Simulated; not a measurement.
# Monolayer VOF2: surface electronic structure, part 2 of 2

How far below the vacuum do the levels of monolayer VOF2 lie, and where along the normal do they sit?

DFT, r2SCAN+U, plane-wave PAW, default files, scalar-relativistic.

So far. Step 2 (The crystal that the slab is cut from): This run is spin-polarised, with a net moment of 1.00 μB a cell.

### Step 4. Bands by layer (continued)

Peaks of A(k,E) at the labelled points: for each region the eleven nearest the zero at most, each over 6 % of that point's highest, and the highest may be left out; weight and spread sum the levels within three half widths or 0.3 eV, so near peaks share levels. Peaks of the spectral function, the first 40 of 112 rows:

```
point  weight on  E (eV)  A (1/eV)  weight near the peak  rms spread of levels (eV)
    X      total   -5.03     6.407                     4                      0.193
    X      total   -4.51     5.079                     2                      0.022
    X      total   -3.81     5.137                     4                      0.214
    X      total   -3.39     5.233                     4                      0.214
    X      total   -2.79     4.829                     2                      0.037
    X      total   -2.29     4.884                     2                      0.015
    X      total   -1.51     4.106                     2                      0.052
    X      total   -0.07      2.25                     1                          0
    X      total    3.69     4.574                     2                      0.003
    X      total    4.51     5.024                     3                      0.121
    X        top   -5.73      0.13                 0.058                       0.05
    X        top   -5.11     0.175                 0.088                       0.08
    X        top   -4.51      0.08                 0.029                      0.022
    X        top   -3.81      0.08                 0.066                      0.211
    X        top   -3.39     0.111                 0.066                      0.211
    X        top   -2.79     0.317                 0.154                      0.037
    X        top   -1.51     0.041                 0.018                      0.052
    X        top   -0.07     0.034                 0.015                          0
    X        top    4.29     0.022                 0.011                      0.092
    X     middle   -5.01     5.535                 2.512                       0.06
    X     middle   -4.51     4.605                 1.829                      0.022
    X     middle   -3.81     4.567                 3.546                      0.214
    X     middle   -3.39     4.565                 3.546                      0.214
    X     middle   -2.79     3.376                 1.301                      0.037
    X     middle   -2.29     4.694                 1.982                      0.015
    X     middle   -1.51     3.833                 1.873                      0.052
    X     middle   -0.07     2.074                 0.923                          0
    X     middle    3.69     4.541                  1.99                      0.003
    X     middle    4.51     4.963                 2.945                       0.12
    Γ      total   -5.03     5.537                     3                       0.08
    Γ      total   -3.85      8.97                     5                      0.168
    Γ      total   -3.41      5.26                     4                      0.219
    Γ      total   -2.81     4.894                     2                      0.037
    Γ      total   -2.01     7.448                     5                      0.203
    Γ      total   -1.59     4.367                     4                      0.228
    Γ      total    0.01      2.28                     1                          0
    Γ      total    2.35     3.953                     2                      0.054
    Γ      total    3.27     4.633                     2                      0.014
    Γ      total    3.77     3.092                     2                      0.144
    Γ      total    4.03     2.933                     2                      0.144
```

The DOS has structure finer than the step of the table below, so its rows give means over 2 eV, whole bins alone (the curve runs from -25.6 to 9.38 eV). Peaks (eV: height): total -23.3: 7.75, -4.9: 6.90, -2.8: 6.53, -1.9: 6.70; F 2p -4.9: 5.15, -4.5: 4.48, -4.1: 4.07, -2.8: 5.66; O 2p -5.2: 0.974, -3.9: 0.968, -1.9: 4.13, 3.5: 0.758; V 3d -0.1: 1.79, 3.4: 2.60, 3.8: 2.18, 4.5: 4.72; V 4p* 8.8: 1.34.

* holds the states left over by the projection beside any projected weight of its own. Table of DOS by E, zero at the valence-band maximum; means over each step; 7 of 8 lines; values in states/eV/cell:

| E (eV) | total | F 2p | O 2p | V 3d | V 4p* | V 4s | F 2s |
| --- | --- | --- | --- | --- | --- | --- | --- |
| -24 | 1.98 | 0.00670 | 0.00179 | 0.0468 | 0.0133 | 0.0621 | 1.85 |
| -22 | 0.0186 | 1.4e-5 | 1.8e-5 | 1.7e-4 | 1.6e-4 | 0 | 0.0182 |
| -20 | 0 | 0 | 0 | 0 | 0 | 0 | 0 |
| -18 | 0.998 | 0.00202 | 6.4e-4 | 0.0662 | 0.0189 | 0.0455 | 0.00272 |
| -16 | 0.00160 | 0 | 0 | 3.3e-5 | 4.2e-5 | 7.9e-6 | 0 |
| -14 | 0 | 0 | 0 | 0 | 0 | 0 | 0 |
| -12 | 0 | 0 | 0 | 0 | 0 | 0 | 0 |
| -10 | 0 | 0 | 0 | 0 | 0 | 0 | 0 |
| -8 | 0 | 0 | 0 | 0 | 0 | 0 | 0 |
| -6 | 1.41 | 0.871 | 0.223 | 0.267 | 0.00770 | 0.0307 | 0.0120 |
| -4 | 4.43 | 3.25 | 0.614 | 0.472 | 0.0444 | 0.0176 | 0.0140 |
| -2 | 3.16 | 1.37 | 1.47 | 0.282 | 0.0243 | 0.00326 | 0.00253 |
| 0 | 0.500 | 0.0743 | 0.00776 | 0.408 | 0.00565 | 0.00339 | 3.9e-4 |
| 2 | 0.540 | 0.0295 | 0.104 | 0.397 | 0.00762 | 0.00106 | 0.00144 |
| 4 | 2.96 | 0.200 | 0.338 | 2.31 | 0.0558 | 0.0132 | 0.0307 |
| 6 | 0.917 | 0.112 | 0.121 | 0.600 | 0.0227 | 0.0312 | 0.0160 |
| 8 | 0.710 | 0.00878 | 0.0226 | 0.0532 | 0.479 | 0.118 | 0.0107 |

Sums over each group's atoms; a table of it gives point samples, which can step over narrow peaks. The DOS of the group by E, zero at the valence-band maximum; 7 of 8 lines; values in states/eV:

```csv
E (eV),layer 1: F 2p,layer 3: F 2p,layer 2: O 2p,layer 2: V 3d,layer 2: V 4s,layer 2: O 2s,layer 1: F 2s
-24,0.00137,0.00137,4.5e-4,0.0101,0.0501,2.1e-4,0.195
-22,0,0,0,0,0,0,0
-20,0,0,0,0,0,0,0
-18,0.00153,0.00153,0.00109,0.181,0.129,1.64,0.00432
-16,0,0,0,0,0,0,0
-14,0,0,0,0,0,0,0
-12,0,0,0,0,0,0,0
-10,0,0,0,0,0,0,0
-8,0,0,0,0,0,0,0
-6,0.0234,0.0234,6.9e-4,0.0184,3.8e-4,7.4e-6,8.3e-4
-4,1.69,1.69,0.907,0.488,0.0129,0.0122,0.00161
-2,0.719,0.719,3.80,0.661,0.00518,0.00944,0.00162
0,0.140,0.140,0.0344,1.08,0.0163,4.0e-4,1.0e-3
2,0.00114,0.00114,0.00900,0.0412,2.9e-5,0,5.8e-5
4,0.0236,0.0236,0.173,0.947,0.0140,0.0132,0.00348
6,0.0322,0.0322,0.134,0.413,0.0430,0.00971,0.0105
8,0.00141,0.00141,0.00430,0.00827,0.180,0.0302,0.00880
```

Simulated valence spectra by photon energy, shown to 13 eV, since a deeper line would dwarf them at some energies; the 100 % can be that line's tail at the edge; this run's widths, added to any smearing of the DOS itself: Gaussian 0.35 eV, Lorentzian 0.2 eV. Intensity against binding energy, zero at the valence-band maximum; values in % of the maximum within 13 eV:

```csv
binding energy (eV),21.2 eV,40.8 eV,250 eV,1486.7 eV,9251.7 eV
-1,0.946,0.984,1.10,1.07,0.828
0,13.6,16.0,23.2,20.4,10.6
1,6.82,6.33,5.99,5.26,2.65
2,97.4,80.3,62.2,53.1,25.4
3,64.7,73.7,68.6,64.0,39.0
4,72.2,79.3,74.4,68.4,41.3
5,85.2,97.6,98.0,98.8,97.0
6,8.33,9.36,9.75,10.9,13.4
7,1.34,1.48,1.47,1.70,2.11
8,0.656,0.718,0.730,0.974,1.46
9,0.401,0.439,0.466,0.759,1.36
10,0.273,0.302,0.343,0.701,1.45
11,0.199,0.225,0.281,0.730,1.68
12,-,0.178,0.255,0.835,2.07
```

Maxima picked by a test of local sharpness, so broad peaks and shoulders can be missing; peaks within 0.45 eV of a curve's cut are left out. Valence peaks, by row:

| photon energy (eV) | binding energy (eV) | height (% of the maximum within 13 eV) | main shell | its share (%) |
| --- | --- | --- | --- | --- |
| 21.2 | 4.893 | 87.07 | F 2p | 70.39 |
| 21.2 | 2.843 | 69 | F 2p | 70.37 |
| 21.2 | 1.943 | 100 | O 2p | 73.69 |
| 21.2 | 0.143 | 16.16 | V 3d | 68.12 |
| 40.8 | 23.34 | 19.5 | F 2s | 89.88 |
| 40.8 | 17.79 | 10.79 | O 2s | 82.07 |
| 40.8 | 4.893 | 100 | F 2p | 77.34 |
| 40.8 | 2.893 | 77.15 | F 2p | 81.84 |
| 40.8 | 1.943 | 82.74 | O 2p | 60.13 |
| 40.8 | 0.143 | 19.08 | V 3d | 70.35 |
| 250 | 23.34 | 187.7 | F 2s | 98.23 |
| 250 | 17.79 | 54.62 | O 2s | 93.2 |
| 250 | 4.893 | 100 | F 2p | 72.48 |
| 250 | 2.893 | 71.07 | F 2p | 83.26 |
| 250 | 1.893 | 64.22 | O 2p | 42.28 |
| 250 | 0.193 | 28.02 | V 3d | 82.53 |
| 1487 | 23.34 | 1407 | F 2s | 99.49 |
| 1487 | 17.74 | 343.9 | O 2s | 97.07 |
| 1487 | 4.943 | 100 | F 2p | 61.61 |
| 1487 | 3.443 | 58.75 | F 2p | 69.63 |
| 1487 | 2.893 | 65.78 | F 2p | 77.1 |
| 1487 | 1.943 | 54.56 | F 2p | 38.21 |
| 1487 | 0.143 | 24.39 | V 3d | 77.42 |
| 9252 | 23.34 | 4167 | F 2s | 99.19 |
| 9252 | 17.79 | 939.3 | O 2s | 94.74 |
| 9252 | 5.093 | 100 | V 4s | 36.51 |
| 9252 | 3.443 | 40.19 | F 2p | 35.03 |
| 9252 | 2.943 | 39.18 | F 2p | 44.66 |
| 9252 | 1.993 | 25.59 | F 2p | 27.04 |
| 9252 | 0.09297 | 11.64 | V 4s | 40.94 |

From the valence-band maximum. Planar mean, electrostatic potential against z:

```csv
z (Å),"planar mean, electrostatic potential (eV)"
0.0,8.14
0.5,8.14
1.0,8.14
1.5,8.14
2.0,8.14
2.5,8.14
3.0,8.14
3.5,8.14
4.0,8.14
4.5,8.14
5.0,8.14
5.5,8.13
6.0,8.11
6.5,7.91
7.0,5.72
7.5,0.746
8.0,-1.57
8.5,-8.44
9.0,-8.40
9.5,-1.53
10.0,0.779
10.5,5.78
11.0,7.91
11.5,8.11
12.0,8.13
12.5,8.14
13.0,8.14
13.5,8.14
14.0,8.14
14.5,8.14
15.0,8.14
15.5,8.14
16.0,8.14
16.5,8.14
17.0,8.14
```

The intensity has structure finer than the step of the table below, so its rows give means over 1 eV, whole bins alone (the curve runs from -25.6 to 1.38 eV). Peaks (eV: height): F K -4.7: 99.9; F K, E along x -3.6: 116, -1.9: 73.9; F K, E along y -4.8: 166; F K, E along z -4.8: 84.2, -2.9: 124; V L-alpha -17.9: 13.9, -4.9: 99.7, -2.0: 56.4, -0.2: 96.1.

Shapes are the site's partial DOS without matrix elements, which overweights lines from ligand s bands. Table of intensity by emission energy less the core level's binding energy, zero at the valence-band maximum; means over each step; 7 of 9 lines; values in % of the unpolarised maximum:

| emission energy less the core level's binding energy (eV) | F K | F K, E along x | F K, E along y | F K, E along z | V L-alpha | O K | O K, E along x |
| --- | --- | --- | --- | --- | --- | --- | --- |
| -25 | 0.0361 | 0.0236 | 0.0242 | 0.0603 | 0.407 | 0.0145 | 0.0178 |
| -24 | 0.211 | 0.0348 | 0.0311 | 0.568 | 5.13 | 0.0833 | 0.116 |
| -23 | 0.184 | 0.0425 | 0.0349 | 0.473 | 6.90 | 0.0937 | 0.0660 |
| -22 | 0.0414 | 0.0324 | 0.0334 | 0.0584 | 0.612 | 0.0192 | 0.0179 |
| -21 | 0.0382 | 0.0355 | 0.0374 | 0.0418 | 0.230 | 0.0171 | 0.0184 |
| -20 | 0.0422 | 0.0405 | 0.0428 | 0.0434 | 0.304 | 0.0189 | 0.0207 |
| -19 | 0.0538 | 0.0541 | 0.0562 | 0.0512 | 2.19 | 0.0241 | 0.0302 |
| -18 | 0.116 | 0.167 | 0.106 | 0.0731 | 11.7 | 0.0565 | 0.0985 |
| -17 | 0.0984 | 0.147 | 0.0816 | 0.0666 | 4.10 | 0.0462 | 0.0687 |
| -16 | 0.0746 | 0.0733 | 0.0780 | 0.0724 | 0.414 | 0.0325 | 0.0373 |
| -15 | 0.0868 | 0.0816 | 0.0929 | 0.0858 | 0.219 | 0.0374 | 0.0426 |
| -14 | 0.105 | 0.0971 | 0.114 | 0.104 | 0.195 | 0.0446 | 0.0515 |
| -13 | 0.130 | 0.119 | 0.143 | 0.129 | 0.207 | 0.0544 | 0.0638 |
| -12 | 0.166 | 0.149 | 0.185 | 0.164 | 0.242 | 0.0680 | 0.0815 |
| -11 | 0.220 | 0.192 | 0.249 | 0.217 | 0.304 | 0.0878 | 0.108 |
| -10 | 0.306 | 0.259 | 0.355 | 0.303 | 0.410 | 0.118 | 0.151 |
| -9 | 0.459 | 0.371 | 0.548 | 0.457 | 0.605 | 0.170 | 0.230 |
| -8 | 0.783 | 0.584 | 0.971 | 0.792 | 1.04 | 0.273 | 0.402 |
| -7 | 1.91 | 1.14 | 2.38 | 2.23 | 2.78 | 0.610 | 1.09 |
| -6 | 18.5 | 6.42 | 25.2 | 23.9 | 29.0 | 7.36 | 17.8 |
| -5 | 84.4 | 37.8 | 140 | 75.5 | 90.4 | 27.4 | 53.2 |
| -4 | 84.8 | 101 | 94.4 | 59.3 | 61.3 | 30.5 | 43.9 |
| -3 | 69.5 | 83.1 | 21.7 | 104 | 38.8 | 35.0 | 42.1 |
| -2 | 33.5 | 65.7 | 6.80 | 28.1 | 50.3 | 85.2 | 37.5 |
| -1 | 8.88 | 20.1 | 1.99 | 4.59 | 41.4 | 19.4 | 4.18 |
| 0 | 3.90 | 1.87 | 1.76 | 8.08 | 73.5 | 1.71 | 1.55 |

The broadened DOS, unweighted empty DOS by E, zero at the valence-band maximum; read off at these points:

```
E (eV)  broadened DOS, unweighted empty DOS (states/eV/cell)
  1.00                                                     0
  1.50                                               0.00179
  2.00                                                 0.286
  2.50                                                  1.27
  3.00                                                  1.64
  3.43                                                  2.58
  3.50                                                  2.57
  4.00                                                  2.42
  4.43                                                  4.47
  4.50                                                  4.41
  5.00                                                  2.53
  5.50                                                  1.04
  6.00                                                 0.691
  6.50                                                 0.624
  7.00                                                 0.391
  7.50                                                 0.222
  8.00                                                 0.535
  8.50                                                  1.11
```

Recipe: projected DOS times atomic cross section and asymmetry factor (linear light, 0° from the polarisation), occupied states only, Fermi edge at 20 K, a Lorentzian width of 0.2 eV growing by 0 eV per eV of binding energy, and a resolution of 0.35 eV. Each atom is damped by exp[−depth/(λ cos θ)], θ = 60° from the normal, λ from the universal curve. Curves are cut 10 eV under the photon energy, above any shell that the free atom's threshold puts out of reach, or at the lower edge of the window: 11.2 eV at 21.2 eV, 25.6 eV at 40.8 eV, 25.6 eV at 250 eV, 25.6 eV at 1486.7 eV and 25.6 eV at 9251.7 eV. A star in tables and legends marks shells that hold the states left over by the projection (0.4 % of the filled ones), a stand-in for orbitals that the files don't project on. Matrix elements of the solid and inelastic losses aren't modelled, nor non-dipole terms, which matter above 3 keV.

Share of each shell in the spectrum's area (%), by photon energy:

| shell | 21.2 eV | 40.8 eV | 250 eV | 1486.7 eV | 9251.7 eV |
| --- | --- | --- | --- | --- | --- |
| F 2s | 0.0 | 4.3 | 30.2 | 64.9 | 74.4 |
| F 2p | 52.8 | 59.1 | 37.3 | 9.1 | 1.2 |
| V 4s | 0.0 | 0.1 | 0.2 | 1.0 | 3.1 |
| V 3d | 9.7 | 11.3 | 13.0 | 3.0 | 0.2 |
| O 2s | 0.0 | 2.8 | 10.8 | 20.1 | 20.8 |
| O 2p | 37.4 | 22.4 | 8.3 | 1.8 | 0.2 |

Regions along c: top from 10.5 to 14.0 Å, middle from 7.2 to 10.2 Å.

States with weight above 0.08 nearest the zero at X of the zone, within the window kept, -5.8 to 4.9 eV (levels that the program groups as degenerate share a row):

| E (eV) | weight, total | weight, top | weight, middle | spin |
| --- | --- | --- | --- | --- |
| -3.40 | 1.00 | 0.02 | 0.88 | up |
| -3.39 | 1.00 | 0.02 | 0.88 | down |
| -2.83 | 1.00 | 0.08 | 0.65 | up |
| -2.76 | 1.00 | 0.08 | 0.65 | down |
| -2.30 | 1.00 | 0.00 | 0.99 | down |
| -2.27 | 1.00 | 0.00 | 0.99 | up |
| -1.57 | 1.00 | 0.01 | 0.94 | down |
| -1.46 | 1.00 | 0.01 | 0.94 | up |
| -0.07 | 1.00 | 0.01 | 0.92 | up |
| 3.69 | 1.00 | 0.00 | 0.99 | up |

States with weight above 0.08 nearest the zero at Γ of the zone, within the window kept, -5.8 to 4.9 eV (levels that the program groups as degenerate share a row):

```csv
E (eV),"weight, total","weight, top","weight, middle",spin
-2.78,1.00,0.08,0.65,down
-2.24,1.00,0.01,0.97,down
-2.04,1.00,0.00,0.97,up
-2.00,1.00,0.01,0.97,up
-1.97,1.00,0.01,0.96,down
-1.61,1.00,0.00,1.00,down
-1.47,1.00,0.00,1.00,up
0.00,1.00,0.02,0.92,up
2.28,1.00,0.00,0.99,up
2.39,1.00,0.00,0.98,up
```

States with weight above 0.08 nearest the zero at Y of the zone, within the window kept, -5.8 to 4.9 eV (levels that the program groups as degenerate share a row):

```
E (eV)  weight, total  weight, top  weight, middle  spin
 -2.81           1.00         0.03            0.82  down
 -2.52           1.00         0.01            0.95  down
 -2.30           1.00         0.01            0.96    up
 -2.22           1.00         0.00            0.99  down
 -2.11           1.00         0.00            0.99    up
 -2.00           1.00         0.00            0.99  down
 -1.87           1.00         0.00            0.99    up
 -0.48           1.00         0.00            0.99    up
  2.22           1.00         0.00            0.99    up
  2.40           1.00         0.01            0.97    up
```

States with weight above 0.08 nearest the zero at S of the zone, within the window kept, -5.8 to 4.9 eV (levels that the program groups as degenerate share a row):

| E (eV) | weight, total | weight, top | weight, middle | spin |
| --- | --- | --- | --- | --- |
| -3.52 | 1.00 | 0.05 | 0.75 | up |
| -3.47 | 1.00 | 0.05 | 0.76 | down |
| -2.97 | 1.00 | 0.04 | 0.79 | up |
| -2.94 | 1.00 | 0.04 | 0.78 | down |
| -2.82 | 1.00 | 0.00 | 0.98 | down |
| -2.79 | 1.00 | 0.00 | 0.98 | up |
| -1.60 | 1.00 | 0.01 | 0.93 | down |
| -1.47 | 1.00 | 0.01 | 0.93 | up |
| -0.47 | 1.00 | 0.00 | 0.99 | up |
| 3.48 | 1.00 | 0.00 | 0.99 | up |

The largest force component on a free atom is 0.004 eV/Å, so the atoms are at rest for these settings too.

### Step 5. Constant-energy maps

Analysers record intensity over the zone at fixed energy, so the same weights are taken on a square grid of wave vectors.

File input.yaml:

```yaml
crystal:
  lattice:
    - [3.731866115, 0.0, 0.0]
    - [0.0, 3.085137196, 0.0]
    - [0.0, 0.0, 17.4951214101]
  atoms:
    - { symbol: F, position: [0.5226920426, 0.0197785322, 0.5689211233] }
    - { symbol: V, position: [0.4608318022, 0.519778769, 0.5], spin: 2.0 }
    - { symbol: O, position: [0.0263521126, 0.519778769, 0.5] }
    - { symbol: F, position: [0.5226920426, 0.0197790058, 0.4310788767] }
magnetization:
  spin_polarized: true
kpoints:
  mp_grid: { grid: [8, 8, 1] }
scf:
  occupations: { method: fermi_dirac, width: 0.02 }
  n_extra_bands: 8
hamiltonian:
  xc: r2scan
  pseudopotentials: { kind: paw }
  hubbard: [{ species: V, l: d, u_eff: 1.6 }]
output:
  forces: true
  write_potential: true
  volumetric_format: []
  eigenstates:
    kpoints:
      - [0.2498475, 0.3798483, 0.0]
      - [0.3436166, 0.3798483, 0.0]
      - [0.4373857, 0.3798483, 0.0]
      - [-0.4688453, 0.3798483, 0.0]
      - [-0.3750762, 0.3798483, 0.0]
      - [-0.2813072, 0.3798483, 0.0]
      # [... 73 more points ...]
      - [-0.0937691, 0.0, 0.0]
      - [0.0, 0.0, 0.0]
    e_range: [-3.0, 1.5]
    unfold:
      supercell_matrix: [[1, 0, 0], [0, 1, 0], [0, 0, 1]]
      layers:
        axis: 3
        edges: [0.200056, 0.400112, 0.414401, 0.585599, 0.599888, 0.799944]
```

On the command line:

```sh
> dft run input.yaml --threads 2 --pin off --max-ram 4096MiB --backend cpu --events-out ev --progress --plain --runs-dir out
```

It took 56 s on 2 threads of Intel Xeon 6975P-C (Granite Rapids), shared host; peak memory 1.3 GiB.

A(k, E = -0.30 eV), top over kx and ky. Zero: valence-band maximum; centre [0, 0, 0]; axes [1, 0, 0], [0, 1, 0].

Ten even steps from '_' (0.10 × 1e-2 eV⁻¹) to '@' (1.20 × 1e-2 eV⁻¹):
```
++**********++++++++++**********++
__________________________________
__________________________________
==++++++++++==========++++++++++==
@@@@@@@@@@@@@@@@@@@@@@@@@@@@@@@@@@
%%%%######%%%%@@@@@@%%%%######%%%%
##################################
%%%%%%%%%%%%####**####%%%%%%%%%%%%
%%@@@@@@@@@@%%******%%@@@@@@@@@@%%
%%%%%%%%%%%%####**####%%%%%%%%%%%%
##################################
%%%%######%%%%@@@@@@%%%%######%%%%
@@@@@@@@@@@@@@@@@@@@@@@@@@@@@@@@@@
==++++++++++==========++++++++++==
__________________________________
__________________________________
++**********++++++++++**********++
```
Columns: kx (Å⁻¹) from -1.26 to 1.26; rows upwards: ky (Å⁻¹) from -1.26 to 1.26.

A(k, E = -0.80 eV), top over kx and ky. Zero: valence-band maximum; centre [0, 0, 0]; axes [1, 0, 0], [0, 1, 0].

Ten even steps from '_' (1.00 × 1e-3 eV⁻¹) to '@' (4.00 × 1e-3 eV⁻¹):
```
--********----______----********--
__--****----__________----****--__
__--****----__________----****--__
--********----______----********--
--********--------------********--
************----------************
************----------************
******@@****----------****@@******
****@@@@@@****------****@@@@@@****
******@@****----------****@@******
************----------************
************----------************
--********--------------********--
--********----______----********--
__--****----__________----****--__
__--****----__________----****--__
--********----______----********--
```
Columns: kx (Å⁻¹) from -1.26 to 1.26; rows upwards: ky (Å⁻¹) from -1.26 to 1.26.

Levels are drawn here with a half width of 0.2 eV, so heights of A(k,E) don't compare between steps with other widths.

In the map at -0.30 eV the intensity peaks 1.41 Å⁻¹ from the map's centre (the map runs past the first zone), and 76 % of the points pass 30 % of that peak; the grid step of 0.16 Å⁻¹ is coarse against sharp contours.

### Step 6. Summary of results

- ionisation potential: 8.14 eV
- electron affinity (Kohn–Sham): 5.92 eV

What this shows: The valence top of monolayer VOF2 lies 8.14 eV below the vacuum and the lowest empty level 5.92 eV. The gap on the path is indirect, from Γ to a point between Γ and Y. The scalar-relativistic gap is 0.20 eV wider than in the crystal as given, the usual direction, since the bands that disperse along the stacking narrow in few sheets; relaxation of the sheet may add to it. At 21.2 eV the valence spectrum has its highest listed peaks within 10.8 eV at 1.9 eV (O 2p), 2.8 eV (F 2p) and 4.9 eV (F 2p). At 1486.7 eV the valence spectrum has its highest listed peaks within 13 eV at 1.9 eV (mixed, F 2p leading), 2.9 eV (F 2p), 3.4 eV (F 2p) and 4.9 eV (F 2p), and the deeper F 2s line at 23.3 eV is higher still. The shell named is the one with most of the intensity, cross sections included, not always the one with most states there. In the main run, from 1486.7 eV towards hard X-rays the F 2s share grows by 9 points, as its cross section falls more slowly with photon energy than those of the shells it gains on. The state is magnetic, reached from one typed start. The structure comes from a computed Materials Project entry, not from a measurement. The in-plane lattice is the parent's, not this functional's own, and band edges are sensitive to such strain. The affinity uses the Kohn–Sham gap, which is too small, so the true affinity is lower and the true ionisation potential usually higher.

[Logs are printed without paths, hosts, clocks, repeated set-up lines and the standing remarks that a program may print on its own settings, such as how far it seeks lower states.]

[Hosts, paths, dates, database ids (printed as entryN), source tags and the programs' standing remarks are cut or masked in the printed files.]

[Maps of the electrostatic potential energy from the program leave out the sawtooth potential of an applied field or a dipole correction, so their vacuum need not be flat; work functions include it.]
